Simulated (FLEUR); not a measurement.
# HoBi: parallel and opposed starts

Aim: find out whether HoBi carries moments, and which collinear order costs least.

Calculated with FLEUR MaX-R8.1; PBE with U = 6 eV on Ho f; all-electron FLAPW, Dirac cores, scalar-relativistic bands.

## Step 1: Set-up

The structure is cubic, space group Fm-3m (No. 225). The conventional cell has a = 6.228 Å, b = 6.228 Å, c = 6.228 Å, α = 90.00°, β = 90.00°, γ = 90.00°. Nearest to Ho lie 6 Bi at 3.11 Å. Bi has 6 Ho at 3.11 Å nearest. Farther neighbours are not listed.

Structure file:

```xyz
2
Lattice="0.0000 3.1140 3.1140 3.1140 0.0000 3.1140 3.1140 3.1140 0.0000" Properties=species:S:1:pos:R:3 pbc="T T T"
Ho    0.0000    0.0000    0.0000
Bi    3.1140    3.1140    3.1140
```

## Step 2: Start 1: ferro +

The parallel start is the test of whether parallel moments hold. The U counters the self-interaction that shrinks the moments of a localised shell.

The file n_mmp_mat seeds the f occupations with whole cubic orbitals by Hund's first rule, so that the U acts from the first pass. inpgen writes inp.xml from crystal.txt; cutoffs, mixing, functional, smearing and local orbitals are then set in the file. The k list default-1 (kpts.xml, not shown) is a Γ-centred 10×10×10 mesh; where the ranks do not divide the number of points, some are split in two of half the weight.

The input, inp.xml:

```
<?xml version="1.0" encoding="UTF-8" standalone="no"?>
<fleurInput fleurInputVersion="0.39">
   <comment>
      HoBi
   </comment>
   <calculationSetup>
      <cutoffs Kmax="3.6" Gmax="10.8" GmaxXC="10.8" numbands="0"/>
      <scfLoop itmax="120" minDistance="0.0001" maxIterBroyd="15" imix="Anderson" alpha="0.05" precondParam="0.0" spinf="2.0" sdNocoIR="T"/>
      <coreElectrons ctail="T" frcor="F" kcrel="0" coretail_lmax="0"/>
      <xcFunctional name="pbe" relativisticCorrections="F"/>
      <magnetism jspins="2"/>
      <soc l_soc="F" theta="0.0" phi="0.0" spav="F"/>
      <expertModes spex="0" secvar="F"/>
      <geometryOptimization l_f="F" forcealpha="1.0" forcemix="BFGS" epsdisp="0.00001" epsforce="0.00001"/>
      <ldaU l_linMix="F" mixParam="0.05" spinf="1.0"/>
   </calculationSetup>
   <cell>
      <bzIntegration valenceElectrons="36.0" mode="hist" fermiSmearingEnergy="0.0055124">
         <kPointListSelection listName="default-1"/>
         <xi:include xmlns:xi="http://www.w3.org/2001/XInclude" href="kpts.xml"> </xi:include>
      </bzIntegration>
      <xi:include xmlns:xi="http://www.w3.org/2001/XInclude" href="sym.xml"> </xi:include>
      <bulkLattice scale="1.0">
         <bravaisMatrix>
            <row-1>    0.0000000000000000     5.8846071520043992     5.8846071520043992</row-1>
            <row-2>    5.8846071520043992     0.0000000000000000     5.8846071520043992</row-2>
            <row-3>    5.8846071520043992     5.8846071520043992     0.0000000000000000</row-3>
         </bravaisMatrix>
      </bulkLattice>
   </cell>
   <atomSpecies>
      <species name="Holmium (H4.001" element="Ho" atomicNumber="67">
         <mtSphere radius="2.8" gridPoints="925" logIncrement="0.014"/>
         <atomicCutoffs lmax="10" lnonsphr="8"/>
         <electronConfig flipSpins="F">
            <coreConfig>(1s1/2) (2s1/2) (2p1/2) (2p3/2) (3s1/2) (3p1/2) (3p3/2) (4s1/2) (3d3/2) (3d5/2) (4p1/2) (4p3/2) (4d3/2) (4d5/2)</coreConfig>
            <valenceConfig>(5s1/2) (5p1/2) (5p3/2) (6s1/2) (4f5/2) (4f7/2)</valenceConfig>
            <stateOccupation state="(4f5/2)" spinUp="3.0" spinDown="1.7142857142857"/>
            <stateOccupation state="(4f7/2)" spinUp="4.0" spinDown="2.2857142857143"/>
         </electronConfig>
         <energyParameters s="6" p="6" d="5" f="4"/>
         <ldaU l="3" U="6.0" J="0.0" l_amf="F"/>
         <lo type="SCLO" l="0" n="5" eDeriv="0"/>
         <lo type="SCLO" l="1" n="5" eDeriv="0"/>
      </species>
      <species name="Bismuth (Bi)" element="Bi" atomicNumber="83">
         <mtSphere radius="2.8" gridPoints="925" logIncrement="0.015"/>
         <atomicCutoffs lmax="10" lnonsphr="8"/>
         <electronConfig flipSpins="F">
            <coreConfig>(1s1/2) (2s1/2) (2p1/2) (2p3/2) (3s1/2) (3p1/2) (3p3/2) (4s1/2) (3d3/2) (3d5/2) (4p1/2) (4p3/2) (5s1/2) (4d3/2) (4d5/2) (5p1/2) (5p3/2) (4f5/2) (4f7/2)</coreConfig>
            <valenceConfig>(6s1/2) (5d3/2) (5d5/2) (6p1/2) (6p3/2)</valenceConfig>
            <stateOccupation state="(6p1/2)" spinUp="0.500000" spinDown="0.500000"/>
            <stateOccupation state="(6p3/2)" spinUp="1.000000" spinDown="1.000000"/>
         </electronConfig>
         <energyParameters s="6" p="6" d="6" f="5"/>
         <lo type="SCLO" l="2" n="5" eDeriv="0"/>
      </species>
   </atomSpecies>
   <atomGroups>
      <atomGroup species="Holmium (H4.001">
         <relPos label="                   1">.0000000000 .0000000000 .0000000000</relPos>
         <force calculate="T" relaxXYZ="TTT"/>
      </atomGroup>
      <atomGroup species="Bismuth (Bi)">
         <relPos label="                   2">1.000/2.000 1.000/2.000 1.000/2.000</relPos>
         <force calculate="T" relaxXYZ="TTT"/>
      </atomGroup>
   </atomGroups>
   <output dos="F" band="F" slice="F">
      <bandDOS minEnergy="-.5*Htr" maxEnergy="0.5*Htr" sigma="0.015" storeEVData="T"/>
      <plotting iplot="0" polar="F">
         <plot TwoD="T" vec1="  1.0  0.0  0.0" vec2="  0.0  1.0  0.0" vec3="  0.0  0.0  1.0" zero="  0.0  0.0  0.0" file="plot"/>
      </plotting>
      <moessbauerParams electricFieldGradient="F" isomerShift="F" coreHyperfine="F" valenceHyperfine="F"/>
   </output>
</fleurInput>
```

The input, crystal.txt:

```
HoBi
&input film=F cartesian=F /
0.00000000000  3.11400000000  3.11400000000
3.11400000000  0.00000000000  3.11400000000
3.11400000000  3.11400000000  0.00000000000
1.8897261246
1.0 1.0 1.0

2
67 0.00000000000  0.00000000000  0.00000000000 : 4.001
83 0.50000000000  0.50000000000  0.50000000000

&kpt div1=10 div2=10 div3=10 gamma=T /
```

Run with:

```bash
$ OMP_NUM_THREADS=1 inpgen -f crystal.txt > inpgen.log  # inp.xml is then edited as shown
$ OMP_NUM_THREADS=1 mpirun -n 4 fleur_MPI > fleur.log
```

The program printed:

```text
Welcome to FLEUR        (www.flapw.de)
      MaX-Release 8.1          (www.max-centre.eu)

 ========== k-point set info ==========
 Selected k-point list: default-1
 k-point list type: mesh
 0 x 0 x 0
 Number of k points: 48

 ------------Calculation Setup---------------------------
 Number of MPI-tasks      :            4
 Number of PE/node        :            4
 Number of OMP-threads    :            1
 k-points in parallel     :            4
 pe's per k-point         :            1
 No of k-point loops      :           12
 Eigenvalue solver        :       lapack
 Number of basis functions:          352
 Approximate size of matrices (H+S) per k-point:         0.002 GB
 --------------------------------------------------------
 Iteration:     1   Distance:      44.88338854 me/bohr^3
 Iteration:     2   Distance:      42.21888939 me/bohr^3
 Iteration:     3   Distance:      38.60709454 me/bohr^3
 Iteration:     4   Distance:     103.53259864 me/bohr^3
 Iteration:     5   Distance:      30.30452367 me/bohr^3
 Iteration:     6   Distance:      32.40695558 me/bohr^3
 Iteration:     7   Distance:      11.80840959 me/bohr^3
 Iteration:     8   Distance:       2.78497382 me/bohr^3
 Iteration:     9   Distance:       3.09715791 me/bohr^3
 Iteration:    10   Distance:       3.50107960 me/bohr^3
 Iteration:    11   Distance:       3.12630196 me/bohr^3
 Iteration:    12   Distance:       3.12551308 me/bohr^3
 Iteration:    13   Distance:       2.84512094 me/bohr^3
 Iteration:    14   Distance:       2.75723898 me/bohr^3
 Iteration:    15   Distance:       2.46758135 me/bohr^3
 Iteration:    16   Distance:       2.33800364 me/bohr^3
 Iteration:    17   Distance:       1.51638524 me/bohr^3
 Iteration:    18   Distance:       1.79121569 me/bohr^3
 Iteration:    19   Distance:       0.19559126 me/bohr^3
 Iteration:    20   Distance:       0.12217509 me/bohr^3
 Iteration:    21   Distance:       0.14093531 me/bohr^3
 Iteration:    22   Distance:       0.05355054 me/bohr^3
 Iteration:    23   Distance:       0.01498256 me/bohr^3
 Iteration:    24   Distance:       0.02278584 me/bohr^3
 Iteration:    25   Distance:       0.00284825 me/bohr^3
 Iteration:    26   Distance:       0.00122371 me/bohr^3
 Iteration:    27   Distance:       0.00015275 me/bohr^3
 Iteration:    28   Distance:       0.00007687 me/bohr^3

 ********************************************************************
 Run finished successfully
 Stop message:
   all done
 ********************************************************************

--- out.xml (last complete iteration) ---
<iteration numberForCurrentRun="   28" overallNumber="   28">
         [... left out ...]
         <bandgap value="0.0381458613" units="eV"/>
         <sumValenceSingleParticleEnergies value="-10.5384758880" units="Htr"/>
         <FermiEnergy value="0.2937798184" units="Htr"/>
         <valenceDensity>
            <mtCharges spin="1">
               <mtCharge atomType="1" total="11.5375782" s="1.0956425" p="3.0218859" d="0.4323403" f="6.9852185"/>
               <mtCharge atomType="2" total="6.7819379" s="0.7695444" p="1.0335952" d="4.9709103" f="0.0061050"/>
            </mtCharges>
            <mtCharges spin="2">
               <mtCharge atomType="1" total="7.5389101" s="1.0905110" p="3.0127130" d="0.3786060" f="3.0545562"/>
               <mtCharge atomType="2" total="6.8112798" s="0.7717054" p="1.0634614" d="4.9689008" f="0.0056106"/>
            </mtCharges>
            <spinDependentCharge spin="1" total="19.9913996" interstitial="1.6718835" mtSpheres="18.3195161"/>
            <spinDependentCharge spin="2" total="16.0086004" interstitial="1.6584105" mtSpheres="14.3501899"/>
            <totalCharge value="36.0000000000"/>
         </valenceDensity>
         [... left out ...]
         <allElectronCharges>
            <spinDependentCharge spin="1" total="76.9913996" interstitial="1.6722281" mtSpheres="75.3191715"/>
            <spinDependentCharge spin="2" total="73.0086004" interstitial="1.6587560" mtSpheres="71.3498444"/>
            <totalCharge value="149.9999999799"/>
         </allElectronCharges>
         <magneticMomentsInMTSpheres units="muBohr">
            <globalMagMoment atomType="1" vec="0.00000   0.00000   3.99867"/>
            <localMagMoment atomType="1" vec="0.00000   0.00000   3.99867"/>
            <globalMagMoment atomType="2" vec="0.00000   0.00000  -0.02934"/>
            <localMagMoment atomType="2" vec="0.00000   0.00000  -0.02934"/>
         </magneticMomentsInMTSpheres>
         <moessbauerParams unitsHFF="kG" unitsIS="e/bohr^3" unitsEFG="Htr/bohr^2">
         </moessbauerParams>
         <totalEnergy value="   -34210.1649425381" units="Htr">
            <sumOfEigenvalues value="   -21122.9658222006">
               <coreElectrons value="-21112.4273463126"/>
               <valenceElectrons value="-10.5384758880"/>
            </sumOfEigenvalues>
            <densityCoulombPotentialIntegral value="-59388.6710476850"/>
            <densityEffectivePotentialIntegral value="-60266.0897134340"/>
            <chargeDenXCDenIntegral value="-670.6411423491"/>
            <FockExchangeEnergyValence value="0.0000000000"/>
            <FockExchangeEnergyCore value="0.0000000000"/>
            <atomTypeDependentContributions atomType="1">
               <electronNucleiInteractionDifferentMTs value="15574.7274105840"/>
               <MadelungTerm value="-30.7734064979"/>
            </atomTypeDependentContributions>
            <atomTypeDependentContributions atomType="2">
               <electronNucleiInteractionDifferentMTs value="27351.3335855248"/>
               <MadelungTerm value="-32.5743311736"/>
            </atomTypeDependentContributions>
            <dftUCorrection value="-1.0965662004"/>
            <tkbTimesEntropy value="0.0013792231"/>
            <freeEnergy value="-34210.1663217612"/>
            <extrapolationTo0K value="-34210.1656321497"/>
         </totalEnergy>
         <ldaUDensityMatrix>
            <densityMatrixFor spin="1" atomType="1" uIndex="1" l="3" U="6.00000000" J="0.00000000">
               (+0.99831,+0.00000) (+0.00000,+0.00000) (+0.00000,+0.00000) (+0.00000,+0.00000) (+0.00095,+0.00000) (+0.00000,+0.00000) (+0.00000,+0.00000)
               (+0.00000,+0.00000) (+0.99695,+0.00000) (+0.00000,+0.00000) (+0.00000,+0.00000) (+0.00000,+0.00000) (+0.00013,+0.00000) (+0.00000,+0.00000)
               (+0.00000,+0.00000) (+0.00000,+0.00000) (+0.99782,+0.00000) (+0.00000,+0.00000) (+0.00000,+0.00000) (+0.00000,+0.00000) (+0.00095,+0.00000)
               (+0.00000,+0.00000) (+0.00000,+0.00000) (+0.00000,+0.00000) (+0.99905,+0.00000) (+0.00000,+0.00000) (+0.00000,+0.00000) (+0.00000,+0.00000)
               (+0.00095,+0.00000) (+0.00000,+0.00000) (+0.00000,+0.00000) (+0.00000,+0.00000) (+0.99782,+0.00000) (+0.00000,+0.00000) (+0.00000,+0.00000)
               (+0.00000,+0.00000) (+0.00013,+0.00000) (+0.00000,+0.00000) (+0.00000,+0.00000) (+0.00000,+0.00000) (+0.99695,+0.00000) (+0.00000,+0.00000)
               (+0.00000,+0.00000) (+0.00000,+0.00000) (+0.00095,+0.00000) (+0.00000,+0.00000) (+0.00000,+0.00000) (+0.00000,+0.00000) (+0.99831,+0.00000)
            </densityMatrixFor>
            <densityMatrixFor spin="2" atomType="1" uIndex="1" l="3" U="6.00000000" J="0.00000000">
               (+0.38730,+0.00000) (+0.00000,+0.00000) (+0.00000,+0.00000) (+0.00000,+0.00000) (-0.47128,+0.00000) (+0.00000,+0.00000) (+0.00000,+0.00000)
               (+0.00000,+0.00000) (+0.49818,+0.00000) (+0.00000,+0.00000) (+0.00000,+0.00000) (+0.00000,+0.00000) (+0.49754,+0.00000) (+0.00000,+0.00000)
               (+0.00000,+0.00000) (+0.00000,+0.00000) (+0.63067,+0.00000) (+0.00000,+0.00000) (+0.00000,+0.00000) (+0.00000,+0.00000) (-0.47128,+0.00000)
               (+0.00000,+0.00000) (+0.00000,+0.00000) (+0.00000,+0.00000) (+0.02225,+0.00000) (+0.00000,+0.00000) (+0.00000,+0.00000) (+0.00000,+0.00000)
               (-0.47128,+0.00000) (+0.00000,+0.00000) (+0.00000,+0.00000) (+0.00000,+0.00000) (+0.63067,+0.00000) (+0.00000,+0.00000) (+0.00000,+0.00000)
               (+0.00000,+0.00000) (+0.49754,+0.00000) (+0.00000,+0.00000) (+0.00000,+0.00000) (+0.00000,+0.00000) (+0.49818,+0.00000) (+0.00000,+0.00000)
               (+0.00000,+0.00000) (+0.00000,+0.00000) (-0.47128,+0.00000) (+0.00000,+0.00000) (+0.00000,+0.00000) (+0.00000,+0.00000) (+0.38730,+0.00000)
            </densityMatrixFor>
         </ldaUDensityMatrix>
         <ldaUDensityMatrixConvergence>
            <distance spin="1" distance="0.000000"/>
            <distance spin="2" distance="0.000005"/>
         </ldaUDensityMatrixConvergence>
         <densityConvergence units="me/bohr^3">
            <chargeDensity spin="1" distance="0.0000066265"/>
            <chargeDensity spin="2" distance="0.0000732893"/>
            <overallChargeDensity distance="0.0000768735"/>
            <spinDensity distance="0.0000701494"/>
         </densityConvergence>
      </iteration>
```

Run time: 45 s. Hardware: 4 MPI ranks of Arm Neoverse V1, shared host; peak memory 0.25 GiB; 3 min of CPU time.

Read from the output:

- free energy: -930906.0493 eV
- program's band gap on this mesh (in a metal only a level spacing): 0.03815 eV
- magnetization: 3.983 μB
- final state: ferromagnetic
- largest moment: 3.999 μB

After 28 cycles the largest moment stands at 4.00 μB.

[end of part 1 of 3]

[Logs and program files are shortened in this print: banners, set-up blocks, solver, clock and traceback lines can be left out without a mark of their own.]

[Logs are printed without paths, hosts, clocks, repeated set-up lines and the standing remarks that a program may print on its own settings, such as how far it seeks lower states.]

[Hosts, paths, dates, database ids (printed as entryN), source tags and the programs' standing remarks are cut or masked in the printed files.]

[Where a cell is said to come from a database of computed structures, the database is the Materials Project.]
